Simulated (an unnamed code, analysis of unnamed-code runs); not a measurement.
# SiO2 (P3_121): P_Si, q = −1

Aim: the structure, spin and electronic states of P_Si in SiO2 (P3_121) with charge −1. The model is a cell of 72 host atoms with 1 Si taken out and 1 P put in.

Main program and level: unnamed code; plane-wave PAW DFT, PBE; relaxation and single points of a defect supercell at fixed charge in a uniform background.

## 1. Starting point

The cell holds 72 atoms: 23 Si, 48 O and 1 P. Its edges and angles: a = 10.042 Å, b = 10.042 Å, c = 11.019 Å, α = 90.0°, β = 90.0°, γ = 120.0°. It derives from SiO2 (space group P3_121). Nearest the centre at fractional (0.262, 0.262, 0.500): P10 at 0.00 Å, O14 at 1.63 Å, O9 at 1.63 Å, O4 at 1.63 Å, O16 at 1.63 Å, Si12 at 3.12 Å, Si30 at 3.12 Å, Si2 at 3.12 Å. The cell carries charge −1.

Screening for the image-charge correction: ε∞ = (2.49, 2.49, 2.52), ε0 = (4.64, 4.64, 4.86), computed on the host (DFPT, PBEsol, on the r2SCAN cell), and a cell off the functional's own equilibrium shifts the ionic part.

The cell's shortest repeat is 10.0 Å.

## 2. Relaxation, PBE

Random displacements of about 0.05 Å break the site symmetry at the start, so that the relaxation can reach a distorted minimum if there is one. Forces are taken at the zone centre alone. The cell holds 1 electron more than the neutral one, with a uniform background that keeps it neutral on the whole.

qm1.relax_smeared/input.yaml

```yaml
crystal:
  lattice:
    - [10.04161212, 0.0, 0.0]
    - [-5.02080606, 8.69629119, 0.0]
    - [0.0, 0.0, 11.01850023]
  atoms:
    - { symbol: Si, position: [0.26176461, 0.26176461, 0.0] }
    - { symbol: Si, position: [0.0, 0.23823539, 0.33333333] }
    - { symbol: Si, position: [0.23823539, 0.0, 0.16666667] }
    - { symbol: O, position: [0.1279374, 0.20722399, 0.39723509] }
    - { symbol: O, position: [0.29277601, 0.42071341, 0.06390176] }
    - { symbol: O, position: [0.07928659, 0.3720626, 0.23056842] }
    - { symbol: O, position: [0.20722399, 0.1279374, 0.10276491] }
    - { symbol: O, position: [0.3720626, 0.07928659, 0.26943158] }
    - { symbol: O, position: [0.42071341, 0.29277601, 0.43609824] }
    - { symbol: P, position: [0.26176461, 0.26176461, 0.5] }
    - { symbol: Si, position: [0.0, 0.23823539, 0.83333333] }
    - { symbol: Si, position: [0.23823539, 0.0, 0.66666667] }
    - { symbol: O, position: [0.1279374, 0.20722399, 0.89723509] }
    - { symbol: O, position: [0.29277601, 0.42071341, 0.56390176] }
    - { symbol: O, position: [0.07928659, 0.3720626, 0.73056842] }
    - { symbol: O, position: [0.20722399, 0.1279374, 0.60276491] }
    - { symbol: O, position: [0.3720626, 0.07928659, 0.76943158] }
    - { symbol: O, position: [0.42071341, 0.29277601, 0.93609824] }
    - { symbol: Si, position: [0.26176461, 0.76176461, 0.0] }
    - { symbol: Si, position: [0.0, 0.73823539, 0.33333333] }
    - { symbol: Si, position: [0.23823539, 0.5, 0.16666667] }
    - { symbol: O, position: [0.1279374, 0.70722399, 0.39723509] }
    - { symbol: O, position: [0.29277601, 0.92071341, 0.06390176] }
    - { symbol: O, position: [0.07928659, 0.8720626, 0.23056842] }
    - { symbol: O, position: [0.20722399, 0.6279374, 0.10276491] }
    - { symbol: O, position: [0.3720626, 0.57928659, 0.26943158] }
    - { symbol: O, position: [0.42071341, 0.79277601, 0.43609824] }
    - { symbol: Si, position: [0.26176461, 0.76176461, 0.5] }
    - { symbol: Si, position: [0.0, 0.73823539, 0.83333333] }
    - { symbol: Si, position: [0.23823539, 0.5, 0.66666667] }
    - { symbol: O, position: [0.1279374, 0.70722399, 0.89723509] }
    - { symbol: O, position: [0.29277601, 0.92071341, 0.56390176] }
    - { symbol: O, position: [0.07928659, 0.8720626, 0.73056842] }
    - { symbol: O, position: [0.20722399, 0.6279374, 0.60276491] }
    - { symbol: O, position: [0.3720626, 0.57928659, 0.76943158] }
    - { symbol: O, position: [0.42071341, 0.79277601, 0.93609824] }
    - { symbol: Si, position: [0.76176461, 0.26176461, 0.0] }
    - { symbol: Si, position: [0.5, 0.23823539, 0.33333333] }
    - { symbol: Si, position: [0.73823539, 0.0, 0.16666667] }
    - { symbol: O, position: [0.6279374, 0.20722399, 0.39723509] }
    - { symbol: O, position: [0.79277601, 0.42071341, 0.06390176] }
    - { symbol: O, position: [0.57928659, 0.3720626, 0.23056842] }
    - { symbol: O, position: [0.70722399, 0.1279374, 0.10276491] }
    - { symbol: O, position: [0.8720626, 0.07928659, 0.26943158] }
    - { symbol: O, position: [0.92071341, 0.29277601, 0.43609824] }
    - { symbol: Si, position: [0.76176461, 0.26176461, 0.5] }
    - { symbol: Si, position: [0.5, 0.23823539, 0.83333333] }
    - { symbol: Si, position: [0.73823539, 0.0, 0.66666667] }
    - { symbol: O, position: [0.6279374, 0.20722399, 0.89723509] }
    - { symbol: O, position: [0.79277601, 0.42071341, 0.56390176] }
    - { symbol: O, position: [0.57928659, 0.3720626, 0.73056842] }
    - { symbol: O, position: [0.70722399, 0.1279374, 0.60276491] }
    - { symbol: O, position: [0.8720626, 0.07928659, 0.76943158] }
    - { symbol: O, position: [0.92071341, 0.29277601, 0.93609824] }
    - { symbol: Si, position: [0.76176461, 0.76176461, 0.0] }
    - { symbol: Si, position: [0.5, 0.73823539, 0.33333333] }
    - { symbol: Si, position: [0.73823539, 0.5, 0.16666667] }
    - { symbol: O, position: [0.6279374, 0.70722399, 0.39723509] }
    - { symbol: O, position: [0.79277601, 0.92071341, 0.06390176] }
    - { symbol: O, position: [0.57928659, 0.8720626, 0.23056842] }
    - { symbol: O, position: [0.70722399, 0.6279374, 0.10276491] }
    - { symbol: O, position: [0.8720626, 0.57928659, 0.26943158] }
    - { symbol: O, position: [0.92071341, 0.79277601, 0.43609824] }
    - { symbol: Si, position: [0.76176461, 0.76176461, 0.5] }
    - { symbol: Si, position: [0.5, 0.73823539, 0.83333333] }
    - { symbol: Si, position: [0.73823539, 0.5, 0.66666667] }
    - { symbol: O, position: [0.6279374, 0.70722399, 0.89723509] }
    - { symbol: O, position: [0.79277601, 0.92071341, 0.56390176] }
    - { symbol: O, position: [0.57928659, 0.8720626, 0.73056842] }
    - { symbol: O, position: [0.70722399, 0.6279374, 0.60276491] }
    - { symbol: O, position: [0.8720626, 0.57928659, 0.76943158] }
    - { symbol: O, position: [0.92071341, 0.79277601, 0.93609824] }
  host:
    repeats: [2, 2, 2]
    atoms:
      - { symbol: Si, position: [0.52352922, 0.52352922, 0.0] }
      - { symbol: Si, position: [0.0, 0.47647078, 0.66666667] }
      # ... 7 more atoms of the perfect host
total_charge: -1
basis:
  ecutwfc: 420
  xc_grid: 2
hamiltonian:
  xc: pbe
  pseudopotentials: { kind: paw, paw: { folder: soft_1 } }
kpoints:
  mp_grid: { grid: [1, 1, 1] }
scf:
  occupations: { method: fermi_dirac, width: 0.01 }
  max_iter: 100
output:
  forces: true
  charged_corrections:
    epsilon: [2.49, 2.49, 2.52]
    static_epsilon: [4.64, 4.64, 4.86]
    defect_position: [0.261765, 0.261765, 0.5]
relax:
  f_tol: 0.01
  max_steps: 80
  random_displacement: { amplitude: 0.05, seed: 8796 }
checkpoint:
  write: "../qm1.relax_smeared.run"
  compress: false
  write_wavefunctions: true
  write_every: 100000
```

The run is started by

```bash
> dft run input.yaml --threads 4 --pin off --max-ram 7536MiB --backend cpu --events-out ev --progress --plain --runs-dir out
```

Numbers of over 12 decimals in the logs are rounded to 6 here.

The program printed:

```text
[... repeated set-up lines and file paths are left out, and long positions are rounded to six places ...]
Engine: dft, aarch64-unknown-linux-gnu
Pseudopotentials: kind: paw
Pseudopotential: Si, paw, valence charge 4, recommended cutoff 420 eV (normal), soft_1/Si.paw
Pseudopotential: O, paw, valence charge 6, recommended cutoff 420 eV (normal), soft_1/O.paw
Pseudopotential: P, paw, valence charge 5, recommended cutoff 420 eV (normal), soft_1/P.paw
Functional definition: PBE
  parameter kappa = 0.804
  parameter beta = 0.066725
  exchange = pbe_x(kappa = kappa, mu = beta*pi^2/3)
  correlation = pbe_c(beta = beta)
Crystal: 72 atoms, lattice volume = 962.188 Å³
Basis set: ecut = 420 eV, 18793 PW (Γ), exchange–correlation on 144×144×150 points (8 copies of the dense FFT grid, shifted against one another)
Bands: 265, of which v1, the nominal top of the filled ones, is band 193 counted from 1 (192 counted from 0)
Symmetry: 1 space group operations
k-points: 1
Non-local potential: Si, projectors of the file, l = 0: 2, l = 1: 2, l = 2: 1
Non-local potential: O, projectors of the file, l = 0: 2, l = 1: 2, l = 2: 1
Non-local potential: P, projectors of the file, l = 0: 2, l = 1: 2, l = 2: 1
PAW form: soft (Blöchl's): semilocal exchange-correlation on the pseudo side does not see the compensation charge
PAW one-centre angular grid: Si, 110 points (default); XC on 64 Gauss nodes
PAW one-centre angular grid: O, 110 points (default); XC on 64 Gauss nodes
PAW one-centre angular grid: P, 110 points (default); XC on 64 Gauss nodes
Initial density: superposition of atomic densities (chi_scale 0.1, normalization cell, long waves kept (reshape's long-wave potential 0.07 eV rms))
Initial wavefunctions: pseudopotential atomic-orbital guess
Functional: x = pbe(κ = 0.804, μ = 0.219515), c = pbe(β = 0.066725)
SCF iter   1: F=—  HF=-42718.106192 eV  |F-HF|=—  |Δ(HF+E_count)|=         —  Δρ=1.22e-1  dr2=1.33e2  ethr=3.10e-3  ⟨swp⟩=7.0  Hψ=1175  notcnv=0  defer=43
preconditioner: auto → Resta (q_TF=auto, 2.343 Å⁻¹)  ε∞=3.1  [insulator: Δε(μ)=1.348 eV  Ē_g=13.912 eV  σ=0.010 eV  W_gap=1.00  n_scr=212 (ndim 8)  ℏωp=20.4 eV  f_vac=0.013  D(μ)=0.00/eV (n_scr^D=0)  ε∞_Penn≈3.1]
SCF iter   2: F=—  HF=-42682.387613 eV  |F-HF|=—  |Δ(HF+E_count)|=    3.57e1  Δρ=4.13e-2  dr2=7.19e0  ethr=3.10e-3  ⟨swp⟩=5.0  Hψ=645  notcnv=0  defer=65
SCF iter   3: F=—  HF=-42681.934986 eV  |F-HF|=—  |Δ(HF+E_count)|=   4.53e-1  Δρ=2.06e-2  dr2=2.26e0  ethr=1.86e-3  ⟨swp⟩=2.0  Hψ=312  notcnv=0  defer=65
SCF iter   4: F=—  HF=-42682.096041 eV  |F-HF|=—  |Δ(HF+E_count)|=   1.61e-1  Δρ=6.27e-3  dr2=5.39e-1  ethr=5.86e-4  ⟨swp⟩=5.0  Hψ=411  notcnv=0  defer=65
SCF iter   5: F=—  HF=-42682.030174 eV  |F-HF|=—  |Δ(HF+E_count)|=   6.59e-2  Δρ=1.60e-3  dr2=2.25e-2  ethr=1.40e-4  ⟨swp⟩=4.0  Hψ=465  notcnv=0  defer=65
SCF iter   6: F=—  HF=-42682.060277 eV  |F-HF|=—  |Δ(HF+E_count)|=   3.01e-2  Δρ=9.02e-4  dr2=7.85e-3  ethr=5.84e-6  ⟨swp⟩=4.0  Hψ=411  notcnv=0  defer=65
SCF iter   7: F=—  HF=-42682.061121 eV  |F-HF|=—  |Δ(HF+E_count)|=   8.44e-4  Δρ=2.51e-4  dr2=5.70e-4  ethr=2.03e-6  ⟨swp⟩=3.0  Hψ=360  notcnv=0  defer=65
SCF iter   8: F=—  HF=-42682.060950 eV  |F-HF|=—  |Δ(HF+E_count)|=   1.71e-4  Δρ=9.40e-5  dr2=6.99e-5  ethr=1.48e-7  ⟨swp⟩=2.0  Hψ=465  notcnv=0  defer=65
SCF iter   9: F=—  HF=-42682.061015 eV  |F-HF|=—  |Δ(HF+E_count)|=   6.52e-5  Δρ=4.54e-5  dr2=1.58e-5  ethr=1.81e-8  ⟨swp⟩=2.0  Hψ=378  notcnv=0  defer=65
SCF iter  10: F=-42682.061022 eV  HF=-42682.061021 eV  |F-HF|=1.20e-6  |Δ(HF+E_count)|=   6.23e-6  Δρ=1.28e-5  dr2=1.27e-6  ethr=6.48e-10  ⟨swp⟩=4.0  Hψ=1157  notcnv=0
SCF 1 converged in 10 iterations: F = -42682.061022 eV  dr2 = 1.27e-6
  greatest PAW one-centre occupation: 0.871 electrons in one spin orbital (limit 2), on the O atom at site 8 (counted from 0), in its partial waves of l = 0
relax step   1: F+E_penalty+E_count = -42682.06102235 eV  Δ(F+E_penalty+E_count) = +0.000e0 eV  max|allowed force component| = 4.077e0 eV/Å  Δτ_max = 0.0000 Å  (10 SCF iters, dr2 threshold 2.50e-6 eV, accepted)
[... the SCF cycles and remarks between the steps are left out from here to the last step ...]
relax step   2: F+E_penalty+E_count = -42683.71424394 eV  Δ(F+E_penalty+E_count) = -1.653e0 eV  max|allowed force component| = 2.530e0 eV/Å  Δτ_max = 0.0341 Å  (6 SCF iters, dr2 threshold 1.00e-4 eV, accepted)
relax step   3: F+E_penalty+E_count = -42684.68196544 eV  Δ(F+E_penalty+E_count) = -9.677e-1 eV  max|allowed force component| = 1.752e0 eV/Å  Δτ_max = 0.1053 Å  (6 SCF iters, dr2 threshold 1.00e-4 eV, accepted)
relax step   4: F+E_penalty+E_count = -42684.96506536 eV  Δ(F+E_penalty+E_count) = -2.831e-1 eV  max|allowed force component| = 4.670e-1 eV/Å  Δτ_max = 0.1788 Å  (6 SCF iters, dr2 threshold 1.00e-4 eV, accepted)
relax step   5: F+E_penalty+E_count = -42685.07824594 eV  Δ(F+E_penalty+E_count) = -1.132e-1 eV  max|allowed force component| = 1.493e-1 eV/Å  Δτ_max = 0.0956 Å  (6 SCF iters, dr2 threshold 1.55e-5 eV, accepted)
relax step   6: F+E_penalty+E_count = -42685.09067950 eV  Δ(F+E_penalty+E_count) = -1.243e-2 eV  max|allowed force component| = 9.490e-2 eV/Å  Δτ_max = 0.0460 Å  (7 SCF iters, dr2 threshold 1.58e-6 eV, accepted)
relax step   7: F+E_penalty+E_count = -42685.09223464 eV  Δ(F+E_penalty+E_count) = -1.555e-3 eV  max|allowed force component| = 4.409e-2 eV/Å  Δτ_max = 0.0167 Å  (6 SCF iters, dr2 threshold 9.20e-7 eV, accepted)
relax step   8: F+E_penalty+E_count = -42685.09259392 eV  Δ(F+E_penalty+E_count) = -3.593e-4 eV  max|allowed force component| = 1.072e-2 eV/Å  Δτ_max = 0.0046 Å  (5 SCF iters, dr2 threshold 4.20e-7 eV, accepted)
SCF iter   1: F=—  HF=-42685.093433 eV  |F-HF|=—  |Δ(HF+E_count)|=         —  Δρ=1.43e-4  dr2=1.26e-4  ethr=3.70e-7  ⟨swp⟩=4.0  Hψ=632  notcnv=0  defer=64
SCF iter   2: F=—  HF=-42685.093412 eV  |F-HF|=—  |Δ(HF+E_count)|=   2.14e-5  Δρ=7.64e-5  dr2=3.66e-5  ethr=3.26e-8  ⟨swp⟩=3.0  Hψ=450  notcnv=0  defer=64
SCF iter   3: F=—  HF=-42685.092616 eV  |F-HF|=—  |Δ(HF+E_count)|=   7.95e-4  Δρ=2.30e-5  dr2=3.39e-6  ethr=9.48e-9  ⟨swp⟩=2.0  Hψ=366  notcnv=0  defer=64
SCF iter   4: F=—  HF=-42685.092616 eV  |F-HF|=—  |Δ(HF+E_count)|=   7.21e-7  Δρ=6.85e-6  dr2=2.19e-7  ethr=8.79e-10  ⟨swp⟩=3.0  Hψ=395  notcnv=0  defer=64
SCF iter   5: F=-42685.092616 eV  HF=-42685.092616 eV  |F-HF|=7.57e-10  |Δ(HF+E_count)|=   7.68e-8  Δρ=1.53e-6  dr2=2.14e-8  ethr=2.59e-11  ⟨swp⟩=5.0  Hψ=894  notcnv=0
SCF 9 converged in 5 iterations: F = -42685.092616 eV  dr2 = 2.14e-8
relax step   9: F+E_penalty+E_count = -42685.09261563 eV  Δ(F+E_penalty+E_count) = -2.171e-5 eV  max|allowed force component| = 1.227e-3 eV/Å  Δτ_max = 0.0021 Å  (5 SCF iters, accepted)
NSCF: frozen V_eff on 1 k-points
the band table was solved once a step of the walk had ended and its energy, with any forces and stress, was formed, with the checks that follow a solve (1318 applications of the Hamiltonian). They found nothing against the state; [...]
SCF converged after 5 iterations
Free energy (F): -42685.092616 eV
Harris-Foulkes:  -42685.092616 eV  (|F-HF|=7.57e-10)
Internal energy: -42685.092616 eV  (E = F + TS)
E sigma→0 (E₀):  -42685.092616 eV
Fermi energy:    8.204831 eV
--- Per-component energies (eV) ---
  E_band       = -1844.055315
  E_kinetic    = 9340.607522
  E_local      = -24222.748996  (includes V_loc(G=0)·N_el)
  E_nonlocal   = 3037.086763
  E_hartree    = 8888.566477
  E_xc         = -4840.938243
  E_vxc        = -5589.005011  (∫ρ·V_xc dr)
  E_paw        = -20183.361435  (= ΣΔE_a)
  E_vpaw       = -2187.166650  (= ΣTr[D̂ρ^β])
  E_aug_tail   = 0.039792  (compensation charges beyond the density's cutoff)
  E_ewald      = -14704.344496
  E_smearing   = -0.000000  (= −TS)
  E_closure    = 0.000000  (closes the sum)
  E_deformation_potential = -11.184444  (in the stress; not in F)
  Σ components = -42685.092616   (vs F -42685.092616, Δ=0.00e0)
--- Forces (eV/Å), atoms counted from 1 ---
  atom   1  Si    -0.00000143     0.00007810    -0.00016940
  atom   2  Si     0.00068994    -0.00035084     0.00066847
  [... 1 atom left out ...]
  atom   4  O      0.00086671     0.00057924     0.00092122
  [... 3 atoms left out ...]
  atom   8  O     -0.00044497     0.00041981     0.00014328
  atom   9  O      0.00054502     0.00050093     0.00012628
  atom  10  P     -0.00054231    -0.00047708     0.00000087
  [... 1 atom left out ...]
  atom  12  Si    -0.00081118    -0.00005624    -0.00101385
  [... 1 atom left out ...]
  atom  14  O     -0.00012134     0.00068963     0.00020024
  [... 1 atom left out ...]
  atom  16  O      0.00047281     0.00075172    -0.00097063
  [... 13 atoms left out ...]
  atom  30  Si    -0.00070911    -0.00025276     0.00076929
  [... 7 atoms left out ...]
  atom  38  Si     0.00038872    -0.00076539    -0.00122696
  [... 34 atoms left out ...]
  max |Σ_I F_I| component: 4.97e-6 eV/Å
--- Charged-cell corrections in eV (Makov–Payne, q = -1.000 e, ε = [4.640, 4.640, 4.860]) ---
  F (periodic)     = -42685.092616  (uncorrected; the corrections below are reported, never added to it)
  E_corr1          = +0.439665  (monopole, q²α_M/2ε̄L, of the cell on which ε is isotropic)
  F Makov-Payne    = -42684.652950  (F + E_corr1; no measured alignment; for a localised charge, not one spread in a band: unchecked)
  no potential alignment in this run, which stands beside a crystal: run the host's input off dft write-host-input, and read the two finished runs by dft place-levels (neither reads a slab, a wire or a sheet, whose cell leaves a vacuum)
--- Band table (eV) ---
  k-point 0: bands = ["-18.7375", "-17.0961", "-17.0249", "-16.9698", [... 257 left out ...] "13.3767", "13.4667", "13.4789", "13.4895"]
--- Relaxed structure (9 steps of the walk, 9 accepted, 0 SCFs on fresh bases) ---
  F+E_penalty+E_count = -42685.09261563 eV   max|allowed force component| = 1.227e-3 eV/Å
  atoms:
    - { symbol: Si, position: [0.262099, 0.261932, 9.228006471931703e-5] }
    - { symbol: Si, position: [-0.001707, 0.238270, 0.333080] }
    [... 1 atom left out ...]
    - { symbol: O, position: [0.131248, 0.205469, 0.400493] }
    [... 3 atoms left out ...]
    - { symbol: O, position: [0.366691, 0.076282, 0.273048] }
    - { symbol: O, position: [0.415043, 0.292205, 0.439864] }
    - { symbol: P, position: [0.260172, 0.260050, 0.500095] }
    [... 1 atom left out ...]
    - { symbol: Si, position: [0.238438, -0.001791, 0.667108] }
    [... 1 atom left out ...]
    - { symbol: O, position: [0.292368, 0.414945, 0.560306] }
    [... 1 atom left out ...]
    - { symbol: O, position: [0.205609, 0.131165, 0.599727] }
    [... 13 atoms left out ...]
    - { symbol: Si, position: [0.235834, 0.498716, 0.667512] }
    [... 7 atoms left out ...]
    - { symbol: Si, position: [0.498791, 0.235629, 0.332672] }
    [... 34 atoms left out ...]
```

Wall time 46 s (4 threads of Arm Neoverse V2, shared host); peak memory 1.1 GiB; 2.9 min of CPU time.

The steps of the relaxation:

| step | energy less that of the first step (eV) | largest force component (eV/Å) |
| --- | --- | --- |
| 1 | 0.0000 | 4.0768 |
| 2 | -1.6532 | 2.5300 |
| 3 | -2.6209 | 1.7520 |
| 4 | -2.9040 | 0.4670 |
| 5 | -3.0172 | 0.1493 |
| 6 | -3.0297 | 0.0949 |
| 7 | -3.0312 | 0.0441 |
| 8 | -3.0316 | 0.0107 |
| 9 | -3.0316 | 0.0012 |

The atoms that moved most (Å, from the sites as typed, ahead of the random displacement):

| atom | dx | dy | dz | length |
| --- | --- | --- | --- | --- |
| O9 | -0.055 | -0.005 | 0.041 | 0.069 |
| O14 | 0.024 | -0.050 | -0.041 | 0.068 |
| O8 | -0.040 | -0.026 | 0.039 | 0.061 |
| O15 | -0.002 | -0.047 | -0.039 | 0.061 |
| O16 | -0.034 | 0.028 | -0.034 | 0.056 |
| O4 | 0.041 | -0.015 | 0.035 | 0.056 |
| O24 | -0.019 | -0.030 | -0.040 | 0.053 |
| O53 | -0.016 | -0.031 | 0.039 | 0.053 |

The largest force component ends at 0.0012 eV/Å, within the tolerance of 0.01 eV/Å. The energy fell by 3.03 eV, counted from the randomly displaced start.

Neighbours of P10 at the end:

| atom | distance (Å) |
| --- | --- |
| O14 | 1.569 |
| O9 | 1.569 |
| O4 | 1.572 |
| O16 | 1.572 |
| Si12 | 3.126 |
| Si2 | 3.126 |
| Si30 | 3.129 |
| Si38 | 3.129 |

(Continued in part 2 of 2.)

[Logs are printed without paths, hosts, clocks, repeated set-up lines and the standing remarks that a program may print on its own settings, such as how far it seeks lower states.]

[Hosts, paths, dates, database ids (printed as entryN), source tags and the programs' standing remarks are cut or masked in the printed files.]

[A defect's name tells the site on which it was built; relaxed atoms can leave that site.]

[For some hosts the program warned that the k-mesh of the response run may be too coarse for force constants and the static dielectric constant; such warnings are not shown here.]
